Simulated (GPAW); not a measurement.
## A GW run on Diamond (Fd-3m, 2 atoms a cell) in GPAW, with inputs changed

A base run on Diamond (Fd-3m, 2 atoms a cell), then changed inputs.

Main program and level: GPAW 26.7.0; LDA and many-body steps on it, plane waves.

## Step 1: Set-up

The structure is cubic, space group Fd-3m (No. 227). The conventional cell has a = 3.567 Å, b = 3.567 Å, c = 3.567 Å, α = 90.00°, β = 90.00°, γ = 90.00°. Nearest to C lie 4 C at 1.54 Å.

Structure file:

```xyz
2
Lattice="0.0000 1.7834 1.7834 1.7834 0.0000 1.7834 1.7834 1.7834 0.0000" Properties=species:S:1:pos:R:3 pbc="T T T"
C     0.0000    0.0000    0.0000
C     0.8917    0.8917    0.8917
```

The cell and positions come from the Crystallography Open Database and are kept as given unless a step says otherwise.

## Step 2: Base

This step: GPAW 26.7.0; G0W0 on LDA, plane waves, PAW.

Now the one-shot GW correction: screening in the RPA, then the self-energy of the levels asked for.

The input, run.py:

```python
import json
import numpy as np
from gpaw.mpi import world
from gpaw.response.g0w0 import G0W0

gw = G0W0('full.gpw',
    filename='gw',
    kpts=[0, 12],
    bands=(2, 6),
    ecut=105,
    nbands=27,
    integrate_gamma='WS',
    ppa=True)
gw.calculate()
res = {mode: {k: v for k, v in r.items() if k != 'sigma_eskwn'}
       for mode, r in gw.all_results.items()}

if world.rank == 0:
    with open('result.json', 'w') as f:
        json.dump(res, f, default=lambda x: x.tolist())
```

Launch:

```
$ mpirun -n 8 gpaw python run.py
```

Numbers of over 12 decimals in the logs are rounded to 6 here.

The log of the run:

```text
Using integrator: PointIntegrator
FrequencyGridDescriptor(from 0.000+0.000j to 0.000+27.211j eV, 2 points)
Nonperiodic BCs:  [False False False]
Using integrator: PointIntegrator
FrequencyGridDescriptor(from 0.000+0.000j to 0.000+27.211j eV, 2 points)
Nonperiodic BCs:  [False False False]
  ___  _ _ _
 |   || | | |
 | | || | | |
 |__ ||_____|
 |___|

BZ k-points: Symmetries present (total): 24

  [... matrices ...]
512 k-points: 8 x 8 x 8 Monkhorst-Pack grid + [1/16,1/16,1/16]
29 k-points in the irreducible part of the Brillouin zone
       k-points in crystal coordinates                weights
   0:     0.00000000    0.00000000    0.00000000          1/512
   1:     0.12500000    0.12500000    0.00000000          6/512
   2:     0.12500000    0.12500000    0.12500000          8/512
   3:     0.25000000    0.12500000    0.12500000         12/512
   4:     0.25000000    0.25000000    0.00000000          6/512
   5:     0.25000000    0.25000000    0.12500000         24/512
   6:     0.25000000    0.25000000    0.25000000          8/512
   7:     0.37500000    0.25000000   -0.37500000         24/512
   8:     0.37500000    0.25000000    0.12500000         24/512
   9:     0.37500000    0.25000000    0.25000000         24/512
          ...
  28:     0.50000000    0.50000000    0.50000000          4/512

Distributing spins, k-points and bands (1 x 2 x 4) over 8 processes
Number of blocks: 1

Quasi particle states:
k-points (IBZ indices): [0, 12]
Band range: (2, 6)
  [... matrices ...]
Computational parameters:
Plane wave cut-off: 105 eV
Number of bands: 27
Coulomb cutoff: None
Broadening: 0.1 eV

fxc modes: GW
Kernel: RPA
Using Godby-Needs plasmon-pole approximation:
  Fitting energy: i*E0, E0 = 1.000 Hartree
Summing all q:

Calculating screened Coulomb potential
No Coulomb truncation
FrequencyGridDescriptor(from 0.000+0.000j to 0.000+27.211j eV, 2 points)
Removing empty qpoint cache files...

Calculating chi0 body with:
    Ground state adapter containing:
    Number of spins: 1
    Number of kpoints: 512
    Number of irreducible kpoints: 29
    Number of completely occupied states: 4
    Number of partially occupied states: 4
    Occupied states memory: 0.205994 M / cpu

    Linear response parametrization:
    q_c: [0.0, 0.0, 0.0]
    Number of frequency points: 2
    Planewave cutoff: 105.0
    Number of bands: 27
    Number of planewaves: 27
    Broadening (eta): 1e-06
    comm.size: 8
    kncomm.size: 8
    blockcomm.size: 1

    Memory estimate of potentially large arrays:
        chi0_wGG: 0.022247 M / cpu
Integrating chi0 body.

Symmetries of q_c:
    Direct symmetries (Uq -> q): 24
    Indirect symmetries (TUq -> q): 24
In total 48 allowed symmetries.

  [... matrices ...]
29 groups of equivalent kpoints. 94.3359375% reduction.

Integral kind: response function
Integrating chi0 head and wings.

Symmetries of q_c:
    Direct symmetries (Uq -> q): 24
    Indirect symmetries (TUq -> q): 24
In total 48 allowed symmetries.

  [... matrices ...]
29 groups of equivalent kpoints. 94.3359375% reduction.

Integral kind: response function wings

Calculating chi0 body with:
    Ground state adapter containing:
    Number of spins: 1
    Number of kpoints: 512
    Number of irreducible kpoints: 29
    Number of completely occupied states: 4
    Number of partially occupied states: 4
    Occupied states memory: 0.205994 M / cpu

[... the further q-points ...]

Results:
f:      Occupation numbers
eps:     KS-eigenvalues [eV]
vxc:     KS vxc [eV]
exx:     Exact exchange [eV]
sigma:   Self-energies [eV]
dsigma:  Self-energy derivatives
Z:       Renormalization factors
qp:      QP-energies [eV]

k-point 0 (0): (0.000, 0.000, 0.000)                GW
band       f     eps     vxc     exx   sigma  dsigma       Z      qp
                                                                   GW
   2   1.000  11.806 -18.019 -20.027   2.078  -0.200   0.833  11.864
   3   1.000  11.806 -18.019 -20.027   2.078  -0.200   0.833  11.864
   4   0.000  17.354 -16.713 -10.346  -4.327  -0.199   0.834  19.055
   5   0.000  17.354 -16.713 -10.346  -4.327  -0.199   0.834  19.055

k-point 1 (12): (0.375, 0.375, 0.000)                GW
band       f     eps     vxc     exx   sigma  dsigma       Z      qp
                                                                   GW
   2   1.000   6.070 -16.798 -21.028   3.670  -0.230   0.813   5.615
   3   1.000   6.070 -16.798 -21.028   3.670  -0.230   0.813   5.615
   4   0.000  15.908 -15.366  -9.666  -4.290  -0.185   0.844  17.098
   5   0.000  18.459 -14.392  -8.153  -4.831  -0.184   0.845  19.649
```

Run time: 10 s. Hardware: 8 MPI ranks of Intel Xeon 6975P-C (Granite Rapids), shared host; peak memory 1.7 GiB.

Numbers from this step:

```yaml
g0w0_gap_on_the_points_computed: 5.233 eV
least_direct_g0w0_gap_on_the_computed_points: 7.191 eV
z_at_the_valence_top: 0.8330
z_at_the_conduction_bottom: 0.8437
starting_gap_on_the_mesh: 4.102 eV
k_of_the_valence_top: 0, 0, 0
k_of_the_conduction_bottom: 0.375, 0.375, 0
```

The gap on the mesh goes from 4.10 eV to 5.23 eV, a correction of +1.13 eV.

## Step 3: No empty band in the sums

run.py, as its differences from that of step 2:

```diff
@@ -9,4 +9,4 @@
     bands=(2, 6),
-    ecut=105,
-    nbands=27,
+    ecut=140,
+    nbands=4,
     integrate_gamma='WS',
```

Launch:

```
$ mpirun -n 8 gpaw python run.py
```

The log of the run:

```text
Using integrator: PointIntegrator
FrequencyGridDescriptor(from 0.000+0.000j to 0.000+27.211j eV, 2 points)
Nonperiodic BCs:  [False False False]
Using integrator: PointIntegrator
FrequencyGridDescriptor(from 0.000+0.000j to 0.000+27.211j eV, 2 points)
Nonperiodic BCs:  [False False False]
  ___  _ _ _
 |   || | | |
 | | || | | |
 |__ ||_____|
 |___|

BZ k-points: Symmetries present (total): 24

  [... matrices ...]
512 k-points: 8 x 8 x 8 Monkhorst-Pack grid + [1/16,1/16,1/16]
29 k-points in the irreducible part of the Brillouin zone
       k-points in crystal coordinates                weights
   0:     0.00000000    0.00000000    0.00000000          1/512
   1:     0.12500000    0.12500000    0.00000000          6/512
   2:     0.12500000    0.12500000    0.12500000          8/512
[...]
9:     0.37500000    0.25000000    0.25000000         24/512
          ...
  28:     0.50000000    0.50000000    0.50000000          4/512

Distributing spins, k-points and bands (1 x 2 x 4) over 8 processes
Number of blocks: 1

Quasi particle states:
k-points (IBZ indices): [0, 12]
Band range: (2, 6)
  [... matrices ...]
Computational parameters:
Plane wave cut-off: 140 eV
Number of bands: 4
Coulomb cutoff: None
Broadening: 0.1 eV

fxc modes: GW
Kernel: RPA
Using Godby-Needs plasmon-pole approximation:
  Fitting energy: i*E0, E0 = 1.000 Hartree
Summing all q:

Calculating screened Coulomb potential
No Coulomb truncation
FrequencyGridDescriptor(from 0.000+0.000j to 0.000+27.211j eV, 2 points)
Removing empty qpoint cache files...

Calculating chi0 body with:
    Ground state adapter containing:
    Number of spins: 1
    Number of kpoints: 512
    Number of irreducible kpoints: 29
    Number of completely occupied states: 4
[...]
q_c: [0.0, 0.0, 0.0]
    Number of frequency points: 2
    Planewave cutoff: 140.0
    Number of bands: 4
    Number of planewaves: 51
    Broadening (eta): 1e-06
    comm.size: 8
    kncomm.size: 8
    blockcomm.size: 1

    Memory estimate of potentially large arrays:
        chi0_wGG: 0.079376 M / cpu
Integrating chi0 body.

Symmetries of q_c:
    Direct symmetries (Uq -> q): 24
    Indirect symmetries (TUq -> q): 24
In total 48 allowed symmetries.

  [... matrices ...]
29 groups of equivalent kpoints. 94.3359375% reduction.

Integral kind: response function
Integrating chi0 head and wings.

Symmetries of q_c:
    Direct symmetries (Uq -> q): 24
    Indirect symmetries (TUq -> q): 24
In total 48 allowed symmetries.

  [... matrices ...]
29 groups of equivalent kpoints. 94.3359375% reduction.

Integral kind: response function wings

Calculating chi0 body with:
    Ground state adapter containing:
    Number of spins: 1
    Number of kpoints: 512
    Number of irreducible kpoints: 29
    Number of completely occupied states: 4
    Number of partially occupied states: 4
    Occupied states memory: 0.205994 M / cpu

[... the further q-points ...]

Results:
f:      Occupation numbers
eps:     KS-eigenvalues [eV]
vxc:     KS vxc [eV]
exx:     Exact exchange [eV]
sigma:   Self-energies [eV]
dsigma:  Self-energy derivatives
Z:       Renormalization factors
qp:      QP-energies [eV]

k-point 0 (0): (0.000, 0.000, 0.000)                GW
band       f     eps     vxc     exx   sigma  dsigma       Z      qp
                                                                   GW
   2   1.000  11.806 -18.019 -20.027     nan     nan     nan     nan
   3   1.000  11.806 -18.019 -20.027     nan     nan     nan     nan
   4   0.000  17.354 -16.713 -10.346     nan     nan     nan     nan
[...]
k-point 1 (12): (0.375, 0.375, 0.000)                GW
band       f     eps     vxc     exx   sigma  dsigma       Z      qp
                                                                   GW
[...]
4   0.000  15.908 -15.366  -9.666     nan     nan     nan     nan
   5   0.000  18.459 -14.392  -8.153     nan     nan     nan     nan
```

Wall time 6.2 s (8 MPI ranks); peak memory 1.7 GiB.

The run ended normally, though the input holds a fault or crude settings.

The fault put into this input: no empty band in the sums.

## Step 4: Side by side

Times are wall times on 8 MPI ranks of Intel Xeon 6975P-C (Granite Rapids), shared host, good to a factor of about two.

```
 run   mesh  bands  screening cutoff (eV)  DFT gap (eV)  gap on the mesh (eV)  direct (eV)  time
base  8×8×8     27                    105         4.102                 5.233        7.191  10 s
```

## Step 5: Summary of results

```json
{
 "base": "5.233 eV",
 "known limits": "not at the basis limit"
}
```

**Reading.** Bands and cutoff are finite, so the gap is not at the basis limit. The miss can reach some tenths of an eV and take either sign; the mesh is an error of its own. These stock PAW sets were not made for GW. In the G0W0 run levels were corrected at 2 k points alone, so a gap called «on the mesh» is the least over those, and an edge elsewhere would be missed.

[Paths, hosts, dates, memory and timing lines, banners, echoed tables and standing remarks are left out of the program output.]

[Logs are printed without paths, hosts, clocks, repeated set-up lines and the standing remarks that a program may print on its own settings, such as how far it seeks lower states.]

[Runs of the session that timed out or met a known fault of the program may be left out.]

[Hosts, paths, dates, database ids (printed as entryN), source tags and the programs' standing remarks are cut or masked in the printed files.]
